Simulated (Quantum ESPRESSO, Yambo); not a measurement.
# Excitons of MoSe2 (R3m): kernels and approximations, part 2 of 2

How far does the k mesh set the exciton binding of MoSe2 (R3m)?

Quantum ESPRESSO 7.5 and Yambo 5.3.0; LDA and many-body steps on it, plane waves. Known limits of the many-body steps: not at the basis limit; no spin-orbit coupling; bindings not settled in the k mesh.

So far. Step 17 (Empty states on the mesh, 10×10×10 mesh, 46 bands): On this mesh the gap is 1.094 eV. Step 19 (k mesh (10×10×10)): The lowest state lies at 1.912 eV, 0.229 eV under the direct gap.

## 19. k mesh (10×10×10) (continued)

The ε₂ has structure finer than the step of the table below, so its rows give means over 0.2 eV, whole bins alone (the curve runs from 0 to 4 eV). Peaks (eV: height): BSE 1.90: 13.5, 2.65: 25.2, 3.00: 25.8; no electron-hole interaction 2.15: 12.1, 2.85: 23.0, 3.20: 24.7.

Field along x; broadening 0.1 eV; transition window only. Limits: finite bands, cutoff and mesh; no spin-orbit coupling. Table of ε₂ by photon energy; means over each step:

```
photon energy (eV)    BSE  no electron-hole interaction
               0.2  0.177                         0.143
               0.4  0.212                         0.168
               0.6  0.260                         0.200
               0.8  0.328                         0.244
               1.0  0.432                         0.305
               1.2  0.606                         0.395
               1.4  0.954                         0.542
               1.6   1.94                         0.817
               1.8   7.28                          1.50
               2.0   9.66                          4.71
               2.2   8.70                          10.1
               2.4   11.1                          9.43
               2.6   21.5                          10.4
               2.8   23.0                          19.3
               3.0   24.7                          20.6
               3.2   18.2                          23.7
               3.4   11.9                          19.8
               3.6   9.09                          13.8
               3.8   7.66                          10.5
```

The window of bands is narrower than in the first exciton run, so this row is not like for like with it.

The program warns that the window of bands cuts a degenerate level, which breaks the symmetry of states and spectrum.

## 20. Triplet (no exchange term)

The input, bse13.in:

```
optics
bss
bse
em1s
dipoles
rim_cut
RandQpts= 1000000
RandGvec= 1 RL
Chimod= "HARTREE"
BSKmod= "SEX"
BSEmod= "resonant"
BSSmod= "d"
BSENGexx= 1 RL
BSENGBlk= 4 Ry
% BSEQptR
 1 | 1 |
%
% BSEBands
 30 | 33 |
%
% BEnRange
 0 | 4 | eV
%
% BDmRange
 0.1 | 0.1 | eV
%
BEnSteps= 81
% BLongDir
 1 | 0 | 0 |
%
% BndsRnXs
 23 | 46 |
%
NGsBlkXs= 4 Ry
% LongDrXs
 1 | 1 | 1 |
%
% KfnQP_E
 0.531 | 1.0 | 1.0 |
%
WRbsWF
FFTGvecs= 47 Ry
```

Launch:

```sh
$ OMP_NUM_THREADS=1 mpirun -n 4 yambo -F bse13.in -J bse13,bse12_W -C bse13 > bse13.log
```

The lowest triplet lies at 1.863 eV; without spin-orbit coupling triplets are dark, so no spectrum is read.

The program warns that the window of bands cuts a degenerate level, which breaks the symmetry of states and spectrum.

## 21. Spectrum in a wider window

The input, bse14.in:

```
optics
bss
bse
em1s
dipoles
rim_cut
RandQpts= 1000000
RandGvec= 1 RL
Chimod= "HARTREE"
BSKmod= "SEX"
BSEmod= "resonant"
BSSmod= "h"
BSENGexx= 20 Ry
BSENGBlk= 4 Ry
% BSEQptR
 1 | 1 |
%
% BSEBands
 27 | 35 |
%
% BEnRange
 0 | 7 | eV
%
% BDmRange
 0.1 | 0.1 | eV
%
BEnSteps= 141
% BLongDir
 1 | 0 | 0 |
%
% BndsRnXs
 23 | 46 |
%
NGsBlkXs= 4 Ry
% LongDrXs
 1 | 1 | 1 |
%
% KfnQP_E
 0.531 | 1.0 | 1.0 |
%
BSHayTrs= -0.02
FFTGvecs= 47 Ry
```

Launch:

```sh
$ OMP_NUM_THREADS=1 mpirun -n 4 yambo -F bse14.in -J bse14,bse12_W -C bse14 > bse14.log
```

This step gave:

```
transitions in the window           : 20000
direct gap of the transition levels : 2.141 eV
```

The program warns that the window of bands cuts a degenerate level, which breaks the symmetry of states and spectrum.

## 22. The runs together

```csv
run,mesh,transitions,broadening (eV),direct gap (eV),lowest state (eV),binding (eV),mesh cell's term (eV),tallest peak (eV),height
excitons,4×4×4,1280,0.1,2.627,2.266,0.361,0.241,2.60,39.8
triplet (no exchange term),4×4×4,1280,0.1,2.627,2.178,0.449,0.241,-,-
k mesh (6×6×6),6×6×6,3456,0.1,1.936,1.619,0.317,0.132,3.15,34.0
triplet (no exchange term),6×6×6,3456,0.1,1.936,1.578,0.359,0.132,-,-
k mesh (8×8×8),8×8×8,3072,0.1,2.196,1.919,0.277,0.102,2.80,27.0
triplet (no exchange term),8×8×8,3072,0.1,2.196,1.860,0.336,0.102,-,-
k mesh (10×10×10),10×10×10,4000,0.1,2.141,1.912,0.229,0.082,3.00,25.8
triplet (no exchange term),10×10×10,4000,0.1,2.141,1.863,0.279,0.082,-,-
spectrum in a wider window,10×10×10,20000,0.1,2.141,-,-,-,2.95,35.6
```

## 23. Summary of results

```yaml
excitons: lowest state 2.266 eV (not settled in the k mesh)
triplet_no_exchange_term: lowest state 2.178 eV (not settled in the k mesh)
k_mesh_6x6x6: lowest state 1.619 eV
triplet_no_exchange_term: lowest state 1.578 eV
k_mesh_8x8x8: lowest state 1.919 eV
triplet_no_exchange_term: lowest state 1.860 eV
k_mesh_10x10x10: lowest state 1.912 eV
triplet_no_exchange_term: lowest state 1.863 eV
spectrum_in_a_wider_window: tallest peak 3.0 eV
```

What this shows: On the 4×4×4 mesh the lowest exciton lies at 2.266 eV, 0.361 eV below the direct gap; one cell of the mesh carries a screened Coulomb term of 0.24 eV by a cubic estimate, rough for this lattice, so this binding is not shown settled. Triplet (no exchange term), against «excitons (4×4×4)»: the lowest state moves by −0.088 eV (keys changed: BSENGexx). Triplets are dark. k mesh (6×6×6), against «excitons (4×4×4)»: the lowest state moves by −0.647 eV (keys changed: BSEBands, BEnSteps, BEnRange, the mesh and the band window). Triplet (no exchange term), against «k mesh (6×6×6)»: the lowest state moves by −0.041 eV (keys changed: BSENGexx). Triplets are dark. k mesh (8×8×8), against «k mesh (6×6×6)»: the lowest state moves by +0.300 eV (keys changed: BSEBands, the mesh and the band window). Triplet (no exchange term), against «k mesh (8×8×8)»: the lowest state moves by −0.059 eV (keys changed: BSENGexx). Triplets are dark. k mesh (10×10×10), against «k mesh (8×8×8)»: the lowest state moves by −0.007 eV (keys changed: BSEBands, the mesh and the band window). Triplet (no exchange term), against «k mesh (10×10×10)»: the lowest state moves by −0.049 eV (keys changed: BSENGexx). Triplets are dark. Spectrum in a wider window, against «k mesh (10×10×10)»: the tallest peak goes from 3.00 eV to 2.95 eV (keys changed: BSEBands, BSSmod, BEnSteps, BSHayTrs, BEnRange and the band window). A rigid shift treats all transitions alike. In the G0W0 table the openings from the upper filled bands to the empty bands at the same k run from +0.53 to +0.92 eV (median +0.71), where the shift is +0.53 eV, so peaks stand off by such differences. Lines within a few meV of each other can be one level split by numerical noise, or distinct levels. Screening is static and electronic alone, and only transitions inside the band window count. The many-body steps are scalar-relativistic: spin-orbit coupling is not in them.

[Paths, hosts, dates, memory and timing lines, banners, echoed tables and standing remarks are left out of the program output.]

[Logs are printed without paths, hosts, clocks, repeated set-up lines and the standing remarks that a program may print on its own settings, such as how far it seeks lower states.]

[Runs of the session that timed out or met a known fault of the program may be left out.]

[Hosts, paths, dates, database ids (printed as entryN), source tags and the programs' standing remarks are cut or masked in the printed files.]
